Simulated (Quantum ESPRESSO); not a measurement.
# Sn K-edge XANES of Sn (Fd-3m), part 3 of 4

What does one-electron theory with a core hole give for the Sn K edge of Sn (Fd-3m)?

Quantum ESPRESSO 7.5; X-ray absorption near-edge structure, plane-wave PAW PBE, one-electron final states by a Lanczos continued fraction.

So far. Step 7 (Spectrum with XCH, Sn atom 1): Main maxima below 30 eV (height): 6.8 eV (1.05).  Step 8 (Spectrum with XCH, other settings, Sn atom 1): The first core-hole run, which has the sound setting, is the one that is kept.

The database entry behind the starting cell differs from later determinations by our own check (about 0.3 % short, nanocrystals), so it need not match the best structure at ambient conditions.

## Step 9: Supercell with FCH, Sn atom 1

Level of this step: plane-wave PAW DFT, PBE, scalar-relativistic, self-consistent field (Quantum ESPRESSO).

The holes are 6.5 Å apart. The excited electron is left out and a uniform background balances the charge.

Changed against the first core-hole run: core hole to FCH.

The input, scf.in:

```
&control
   calculation='scf', prefix='x', pseudo_dir='../pp', outdir='tmp', tprnfor=.true.
/
&system
   ibrav=0, nat=8, ntyp=2, nbnd=69
   ecutwfc=48, ecutrho=280
   occupations='smearing', smearing='mv', degauss=0.015
   tot_charge=1
/
&electrons
   conv_thr=8.0e-08, electron_maxstep=120
   mixing_beta=0.5
/
ATOMIC_SPECIES
Sn0 1.0 Sn.pbe-dn-kjpaw-1sch.UPF
Sn 1.0 Sn.pbe-dn-kjpaw.UPF
CELL_PARAMETERS angstrom
  0.00000000 -6.46668560 0.00000000
  -6.46668560 0.00000000 0.00000000
  0.00000000 0.00000000 -6.46668560
ATOMIC_POSITIONS crystal
Sn0  0.25000000 0.25000000 0.25000000
Sn   0.75000000 0.25000000 0.75000000
Sn   0.25000000 0.75000000 0.75000000
Sn   0.75000000 0.75000000 0.25000000
Sn   0.50000000 0.50000000 0.50000000
Sn   0.00000000 0.50000000 0.00000000
Sn   0.50000000 0.00000000 0.00000000
Sn   0.00000000 0.00000000 0.50000000
K_POINTS automatic
4 4 4 0 0 0
```

The run is started by

```bash
OMP_NUM_THREADS=1 mpirun --oversubscribe --bind-to none -np 4 pw.x -nk 4 -in scf.in > scf.out
```

Output:

```text
     [... banner and references ...]
[banner, memory and clock lines left out]
using ibrav=0 with symmetry is DISCOURAGED, use correct ibrav instead

     G-vector sticks info

     bravais-lattice index     =            0
     lattice parameter (alat)  =      12.2203  a.u.
     unit-cell volume          =    1824.9116 (a.u.)^3
     number of atoms/cell      =            8
     number of atomic types    =            2
     number of electrons       =       112.00
     number of Kohn-Sham states=           69
     kinetic-energy cutoff     =      48.0000  Ry
     charge density cutoff     =     280.0000  Ry
     scf convergence threshold =      8.0E-08
     mixing beta               =       0.5000
     number of iterations used =            8  plain     mixing
     Exchange-correlation= SLA  PW   PBX  PBC
                           (   1   4   3   4   0   0   0)

     celldm(1)=  12.220265  celldm(2)=   0.000000  celldm(3)=   0.000000
     celldm(4)=   0.000000  celldm(5)=   0.000000  celldm(6)=   0.000000

     crystal axes: (cart. coord. in units of alat)
               a(1) = (   0.000000  -1.000000   0.000000 )
               a(2) = (  -1.000000   0.000000   0.000000 )
               a(3) = (   0.000000   0.000000  -1.000000 )

     reciprocal axes: (cart. coord. in units 2 pi/alat)
               b(1) = ( -0.000000 -1.000000 -0.000000 )
               b(2) = ( -1.000000 -0.000000 -0.000000 )
               b(3) = ( -0.000000 -0.000000 -1.000000 )

     PseudoPot. #1 for Sn:     Pseudo is Projector augmented-wave + core cor, Zval = 15.0

     PseudoPot. #2 for Sn:     Pseudo is Projector augmented-wave + core cor, Zval = 14.0

[...]
Davidson diagonalization with overlap
     ethr =  2.64E-10,  avg # of iterations =  3.1

     End of self-consistent calculation

          k =-0.0000-0.0000-0.0000 ( 10251 PWs)   bands (ev):

   -21.5857 -21.5857 -21.5857 -21.5683 -21.5683 -13.6544 -13.6544 -13.6544
   -13.6231 -13.6231 -13.6231 -13.5806 -13.5806 -13.5806 -13.5732 -13.5352
   -13.5352 -13.5163 -13.5163 -13.4686 -13.4686 -13.4686 -13.4478 -13.4478
[...]
5.1212   5.1212   5.7237   5.7237   5.7237   7.1578   7.9836   7.9836
     7.9836   8.8546   8.8678   8.8678   8.8678   8.9827   8.9827  10.1961
    10.1961  10.1961  13.2960  15.3359  15.3359

     [... bands of 9 further k-points ...]

     the Fermi energy is     7.8786 ev

!    total energy              =   -3527.15042838 Ry
     total all-electron energy =    -96682.582170 Ry
     estimated scf accuracy    <       0.00000003 Ry
     smearing contrib. (-TS)   =       0.00064170 Ry
     internal energy E=F+TS    =   -3527.15107009 Ry

     The total energy is F=E-TS. E is the sum of the following terms:
     one-electron contribution =    -602.06479273 Ry
     hartree contribution      =     377.95888747 Ry
     xc contribution           =    -386.60472880 Ry
     ewald contribution        =    -703.76273955 Ry
     one-center paw contrib.   =   -2212.67769648 Ry

     convergence has been achieved in   8 iterations

     Forces acting on atoms (cartesian axes, Ry/au):

     atom    1 type  1   force =    -0.00000000   -0.00000000   -0.00000000
     atom    2 type  2   force =    -0.00000000   -0.00000000   -0.00000000
     atom    3 type  2   force =    -0.00000000   -0.00000000   -0.00000000
[...]
atom    7 type  2   force =     0.00914869   -0.00914869    0.00914869
     atom    8 type  2   force =     0.00914869    0.00914869   -0.00914869

     Total force =     0.031692     Total SCF correction =     0.000184

     XML data file, charge density, pseudopotentials, collected wavefunctions
```

Elapsed: 51 s, on 4 MPI ranks of Intel Xeon Platinum 8488C (Sapphire Rapids), shared host; peak memory 0.33 GiB; 3.4 min of CPU time.

Energy with the hole: -1315433.543 eV, cores included.

## Step 10: Spectrum with FCH, Sn atom 1

Changed against the first core-hole run: core hole to FCH.

The input, xspectra.in:

```
&input_xspectra
   calculation='xanes_dipole', edge='K'
   prefix='x', outdir='tmp', xiabs=1, xe0=7.8786
   xonly_plot=.false., x_save_file='xanes.sav'
   xniter=3000, xcheck_conv=20, xerror=0.005
   xcoordcrys=.false., xepsilon(1)=1, xepsilon(2)=0, xepsilon(3)=0
/
&plot
   xnepoint=501, xemin=-10, xemax=70, terminator=.true., cut_occ_states=.true.
   xgamma=0.4
/
&pseudos
   filecore='../Sn.wfc'
/
&cut_occ
   cut_desmooth=0.1, cut_stepl=0.05, cut_stepu=0.05, cut_ierror=1e-5
/
4 4 4 0 0 0
```

The run is started by

```bash
OMP_NUM_THREADS=1 mpirun --oversubscribe --bind-to none -np 4 xspectra.x -nk 4 -in xspectra.in > xspectra.out
```

Output:

```text
     [... banner and references ...]
Reading input_file

     calculation: xanes_dipole

     xepsilon  [cartesian coordinates]:   1.000000   0.000000   0.000000

     xonly_plot: FALSE
        => complete calculation: Lanczos + spectrum plot

     filecore (core-wavefunction file): ../Sn.wfc

     main plot parameters:
        cut_occ_states: TRUE
        gamma_mode:  constant
        -> using xgamma [eV]:  0.40
        xemin [eV]: -10.00
        xemax [eV]:  70.00
        xnepoint:  501
        xe0 [eV]:   7.878600 (energy zero read in input file)

[...]
x_save_file name:
     ->  xanes.sav
     x_save_file version:  2

     ... End STEP 1 ...

     ... Begin STEP 2 ...

     The spectrum is calculated using the following parameters:
        xe0 [eV]:    7.8786
        the occupied states are elimintate from the spectrum
        xemin [eV]: -10.00
        xemax [eV]:  70.00
        xnepoint:  501
        constant broadening parameter [eV]:    0.400
        Core level energy [eV]: -0.2920E+05
         (from electron binding energy of neutral atoms in X-ray data booklet)

     Cross-section successfully written in xanes.dat

     ... End STEP 2 ...

                                END JOB XSpectra
```

Elapsed: 1.7 min, on 4 MPI ranks; peak memory 0.21 GiB; 6.7 min of CPU time.

```csv
E (eV),first run,this run
-2.0,0.50,0.45
-1.0,0.60,0.55
0.0,0.71,0.65
1.0,0.82,0.76
2.0,0.91,0.87
3.0,0.97,0.95
4.0,1.01,1.01
5.0,1.03,1.04
6.0,1.04,1.05
7.0,1.05,1.06
8.0,1.04,1.06
9.0,1.03,1.05
10.0,1.01,1.04
11.0,0.99,1.02
12.0,0.98,1.00
13.0,0.98,0.99
14.0,0.99,0.99
15.0,1.00,1.00
16.0,1.02,1.02
17.0,1.05,1.04
18.0,1.07,1.07
19.0,1.09,1.09
20.0,1.09,1.11
21.0,1.09,1.11
22.0,1.10,1.11
23.0,1.11,1.11
24.0,1.12,1.12
25.0,1.14,1.14
26.0,1.15,1.16
27.0,1.16,1.17
28.0,1.17,1.18
29.0,1.18,1.19
30.0,1.19,1.20
31.0,1.19,1.21
32.0,1.20,1.21
```

The scaled spectrum changes by 2 % r.m.s. The highest intensity below 24 eV stays at 23.9 eV.

The photon energy of the zero moves by -0.53 eV.

## Step 11: The atom with a core hole

The transition-state run needs a data set with half a core electron removed.

The input, Sn.pbe-dn-kjpaw-1shch.ld1.in:

```
&input
   title='Sn', zed=50., rel=1, iswitch=3, dft='PBE',
   config='1s1.5 2s2 2p6 3s2 3p6 3d10 4s2 4p6 5s2 5p2.5 4d10'
/
&inputp
   file_pseudopw='Sn.pbe-dn-kjpaw-1shch.UPF', author='',
   lpaw=.true.,
   pseudotype=3,
   lloc=-1,
   rcloc=1.9,
   which_augfun='PSQ',
   rmatch_augfun_nc=.true.,
   nlcc=.true.,
   new_core_ps=.true.,
   rcore=1.2,
   tm=.true.,
   zval=14.5,
   lgipaw_reconstruction=.true., use_paw_as_gipaw=.true.
/
6
5S  1  0  2.00  0.00  1.80  2.00  0.0
5S  1  0  0.00  3.00  1.80  2.00  0.0
5P  2  1  2.50  0.00  2.00  2.30  0.0
5P  2  1  0.00  6.00  2.00  2.30  0.0
4D  3  2  10.00  0.00  1.30  1.60  0.0
4D  3  2  0.00  4.50  1.30  1.60  0.0
```

The run is started by

```bash
ld1.x < Sn.pbe-dn-kjpaw-1shch.ld1.in > Sn.pbe-dn-kjpaw-1shch.ld1.out
```

Output:

```text
     [... banner and references ...]
PAW data will be used for GIPAW calculation
     --------------------------- All-electron run ----------------------------

     Sn
     scalar relativistic calculation

     atomic number is 50.00
     dft =PBE   lsd =0 sic =0 latt =0  beta=0.20 tr2=1.0E-14
     Exchange-correlation= PBE
                           (   1   4   3   4   0   0   0)
     mesh =1243 r(mesh) = 100.78374 a.u. xmin = -7.00 dx = 0.01250
     1 Ry =  13.60569312 eV, c = 137.03599908

     n l     nl                  e(Ry)          e(Ha)          e(eV)
[...]
3 2     4D   1(10.00)       -2.18524       -2.18524        0.00000

     eps = 8.7E-15  iter =  3

     Etot =  -11282.750015 Ry,   -5641.375008 Ha, -153509.634288 eV
     Etotps =  -435.891065 Ry,    -217.945532 Ha,   -5930.600063 eV

     Ekin =     275.206351 Ry,     137.603175 Ha,    3744.373153 eV
     Encl =    -529.113054 Ry,    -264.556527 Ha,   -7198.949843 eV
     Ehrt =     130.354466 Ry,      65.177233 Ha,    1773.562866 eV
     Ecxc =    -312.338828 Ry,    -156.169414 Ha,   -4249.586239 eV
     (Ecc =     -24.255092 Ry,     -12.127546 Ha,    -330.007340 eV)

     ---------------------- End of pseudopotential test ----------------------
```

Wall time 0.89 s (1 MPI rank); peak memory 0.13 GiB.

## Step 12: Supercell with HCH, Sn atom 1

The holes are 6.5 Å apart. Half a hole is Slater's transition state, a compromise that weakens the attraction.

Changed against the first core-hole run: core hole from full to half.

scf.in: that of step 9 with these lines changed.

```diff
@@ -7,3 +7,3 @@
    occupations='smearing', smearing='mv', degauss=0.015
-   tot_charge=1
+   tot_charge=0.5
 /
@@ -14,3 +14,3 @@
 ATOMIC_SPECIES
-Sn0 1.0 Sn.pbe-dn-kjpaw-1sch.UPF
+Sn0 1.0 Sn.pbe-dn-kjpaw-1shch.UPF
 Sn 1.0 Sn.pbe-dn-kjpaw.UPF
```

The run is started by

```bash
OMP_NUM_THREADS=1 mpirun --oversubscribe --bind-to none -np 4 pw.x -nk 4 -in scf.in > scf.out
```

Output:

```text
     [... banner and references ...]
[banner, memory and clock lines left out]
using ibrav=0 with symmetry is DISCOURAGED, use correct ibrav instead

     G-vector sticks info

     bravais-lattice index     =            0
     lattice parameter (alat)  =      12.2203  a.u.
     unit-cell volume          =    1824.9116 (a.u.)^3
     number of atoms/cell      =            8
     number of atomic types    =            2
     number of electrons       =       112.00
     number of Kohn-Sham states=           69
     kinetic-energy cutoff     =      48.0000  Ry
     charge density cutoff     =     280.0000  Ry
     scf convergence threshold =      8.0E-08
     mixing beta               =       0.5000
     number of iterations used =            8  plain     mixing
     Exchange-correlation= SLA  PW   PBX  PBC
                           (   1   4   3   4   0   0   0)

     celldm(1)=  12.220265  celldm(2)=   0.000000  celldm(3)=   0.000000
     celldm(4)=   0.000000  celldm(5)=   0.000000  celldm(6)=   0.000000

     crystal axes: (cart. coord. in units of alat)
               a(1) = (   0.000000  -1.000000   0.000000 )
               a(2) = (  -1.000000   0.000000   0.000000 )
               a(3) = (   0.000000   0.000000  -1.000000 )

     reciprocal axes: (cart. coord. in units 2 pi/alat)
               b(1) = ( -0.000000 -1.000000 -0.000000 )
               b(2) = ( -1.000000 -0.000000 -0.000000 )
               b(3) = ( -0.000000 -0.000000 -1.000000 )

     PseudoPot. #1 for Sn:     Pseudo is Projector augmented-wave + core cor, Zval = 14.5

     PseudoPot. #2 for Sn:     Pseudo is Projector augmented-wave + core cor, Zval = 14.0

[...]
Davidson diagonalization with overlap
     ethr =  1.75E-10,  avg # of iterations =  2.9

     End of self-consistent calculation

          k =-0.0000-0.0000-0.0000 ( 10251 PWs)   bands (ev):

   -17.4215 -17.4215 -17.4215 -17.3941 -17.3941 -13.6856 -13.6856 -13.6856
   -13.6537 -13.6537 -13.6537 -13.5934 -13.5934 -13.5934 -13.5713 -13.5634
   -13.5634 -13.5225 -13.5225 -13.4591 -13.4591 -13.4591 -13.4445 -13.4445
[...]
5.3657   5.3657   5.6372   5.6372   5.6372   7.3284   8.0572   8.0572
     8.0572   8.8390   8.8705   8.8705   8.8705   8.9217   8.9217  10.1974
    10.1974  10.1974  13.2035  15.6118  15.6118

     [... bands of 9 further k-points ...]

     the Fermi energy is     7.9385 ev

!    total energy              =   -3530.81203180 Ry
     total all-electron energy =    -97766.065505 Ry
     estimated scf accuracy    <       0.00000003 Ry
     smearing contrib. (-TS)   =       0.00053634 Ry
     internal energy E=F+TS    =   -3530.81256814 Ry

     The total energy is F=E-TS. E is the sum of the following terms:
     one-electron contribution =    -591.61438653 Ry
     hartree contribution      =     373.68914859 Ry
     xc contribution           =    -386.00252743 Ry
     ewald contribution        =    -697.41728407 Ry
     one-center paw contrib.   =   -2229.46751870 Ry

     convergence has been achieved in   8 iterations

     Forces acting on atoms (cartesian axes, Ry/au):

     atom    1 type  1   force =    -0.00000000   -0.00000000   -0.00000000
     atom    2 type  2   force =    -0.00000000   -0.00000000   -0.00000000
     atom    3 type  2   force =    -0.00000000   -0.00000000   -0.00000000
[...]
atom    7 type  2   force =     0.00455345   -0.00455345    0.00455345
     atom    8 type  2   force =     0.00455345    0.00455345   -0.00455345

     Total force =     0.015774     Total SCF correction =     0.000902

     XML data file, charge density, pseudopotentials, collected wavefunctions
```

The job ended after 41 s (4 MPI ranks; peak memory 0.33 GiB; 2.7 min of CPU time).

Energy with the hole: -1330175.085 eV, cores included.

## Step 13: Spectrum with HCH, Sn atom 1

Changed against the first core-hole run: core hole from full to half.

xspectra.in: that of step 10 with these lines changed.

```diff
@@ -2,3 +2,3 @@
    calculation='xanes_dipole', edge='K'
-   prefix='x', outdir='tmp', xiabs=1, xe0=7.8786
+   prefix='x', outdir='tmp', xiabs=1, xe0=7.9385
    xonly_plot=.false., x_save_file='xanes.sav'
```

The run is started by

```bash
OMP_NUM_THREADS=1 mpirun --oversubscribe --bind-to none -np 4 xspectra.x -nk 4 -in xspectra.in > xspectra.out
```

Output:

```text
     [... banner and references ...]
Reading input_file

     calculation: xanes_dipole

     xepsilon  [cartesian coordinates]:   1.000000   0.000000   0.000000

     xonly_plot: FALSE
        => complete calculation: Lanczos + spectrum plot

     filecore (core-wavefunction file): ../Sn.wfc

     main plot parameters:
        cut_occ_states: TRUE
        gamma_mode:  constant
        -> using xgamma [eV]:  0.40
        xemin [eV]: -10.00
        xemax [eV]:  70.00
        xnepoint:  501
        xe0 [eV]:   7.938500 (energy zero read in input file)

[...]
x_save_file name:
     ->  xanes.sav
     x_save_file version:  2

     ... End STEP 1 ...

     ... Begin STEP 2 ...

     The spectrum is calculated using the following parameters:
        xe0 [eV]:    7.9385
        the occupied states are elimintate from the spectrum
        xemin [eV]: -10.00
        xemax [eV]:  70.00
        xnepoint:  501
        constant broadening parameter [eV]:    0.400
        Core level energy [eV]: -0.2920E+05
         (from electron binding energy of neutral atoms in X-ray data booklet)

     Cross-section successfully written in xanes.dat

     ... End STEP 2 ...

                                END JOB XSpectra
```

Run time: 83 s. Hardware: 4 MPI ranks; peak memory 0.21 GiB; 5.5 min of CPU time.

```csv
E (eV),first run,this run
-2.0,0.50,0.42
-1.0,0.60,0.51
0.0,0.71,0.61
1.0,0.82,0.72
2.0,0.91,0.83
3.0,0.97,0.92
4.0,1.01,0.98
5.0,1.03,1.03
6.0,1.04,1.05
7.0,1.05,1.07
8.0,1.04,1.07
9.0,1.03,1.07
10.0,1.01,1.06
11.0,0.99,1.04
12.0,0.98,1.02
13.0,0.98,1.01
14.0,0.99,1.01
15.0,1.00,1.01
16.0,1.02,1.03
17.0,1.05,1.05
18.0,1.07,1.07
19.0,1.09,1.09
20.0,1.09,1.11
21.0,1.09,1.12
22.0,1.10,1.12
23.0,1.11,1.12
24.0,1.12,1.13
25.0,1.14,1.14
26.0,1.15,1.16
27.0,1.16,1.17
28.0,1.17,1.19
29.0,1.18,1.20
30.0,1.19,1.21
31.0,1.19,1.21
32.0,1.20,1.22
```

Against the first run the r.m.s. difference is 4 %. The highest intensity below 24 eV stays at 23.9 eV.

## Step 14: Reference energy of the supercell

The cutoff changes for the next run, so it gets a reference energy of its own.

scf.in: that of step 12 with these lines changed.

```diff
@@ -4,6 +4,5 @@
 &system
-   ibrav=0, nat=8, ntyp=2, nbnd=69
-   ecutwfc=48, ecutrho=280
+   ibrav=0, nat=8, ntyp=1, nbnd=69
+   ecutwfc=35, ecutrho=250
    occupations='smearing', smearing='mv', degauss=0.015
-   tot_charge=0.5
 /
@@ -14,3 +13,2 @@
 ATOMIC_SPECIES
-Sn0 1.0 Sn.pbe-dn-kjpaw-1shch.UPF
 Sn 1.0 Sn.pbe-dn-kjpaw.UPF
@@ -21,3 +19,3 @@
 ATOMIC_POSITIONS crystal
-Sn0  0.25000000 0.25000000 0.25000000
+Sn   0.25000000 0.25000000 0.25000000
 Sn   0.75000000 0.25000000 0.75000000
```

The run is started by

```bash
OMP_NUM_THREADS=1 mpirun --oversubscribe --bind-to none -np 4 pw.x -nk 4 -in scf.in > scf.out
```

Output:

```text
     [... banner and references ...]
[banner, memory and clock lines left out]
Found identity + ( -0.5000  0.0000 -0.5000) symmetry
     This is a supercell, fractional translations are disabled
     using ibrav=0 with symmetry is DISCOURAGED, use correct ibrav instead

     G-vector sticks info

     bravais-lattice index     =            0
     lattice parameter (alat)  =      12.2203  a.u.
     unit-cell volume          =    1824.9116 (a.u.)^3
[...]
atom    3 type  1   force =    -0.00000018    0.00000018   -0.00000018
[...]
atom    7 type  1   force =    -0.00000000   -0.00000000   -0.00000000
     atom    8 type  1   force =    -0.00000000   -0.00000000   -0.00000000

     Total force =     0.000001     Total SCF correction =     0.000220
     SCF correction compared to forces is large: reduce conv_thr to get better values

     XML data file, charge density, pseudopotentials, collected wavefunctions
[key lines of the parts left out:]
!    total energy              =   -3535.36331183 Ry
the Fermi energy is     8.0046 ev
convergence has been achieved in   7 iterations
```

It took 24 s on 4 MPI ranks; peak memory 0.25 GiB.

(Part 3 of 4 ends here.)

[Banner, clock and machine lines of the logs are left out without a mark of their own.]

[Logs are printed without paths, hosts, clocks, repeated set-up lines and the standing remarks that a program may print on its own settings, such as how far it seeks lower states.]

[Hosts, paths, dates, database ids (printed as entryN), source tags and the programs' standing remarks are cut or masked in the printed files.]

[Lists of maxima count a maximum above −3 eV only where it reaches 4 % of the highest in the window and stands out from its surroundings by 2 % of it (1.5 % where it reaches 55 %); shoulders and weaker maxima are passed over, and of the rest the first, up to two pre-edge ones and the few strongest are named.]
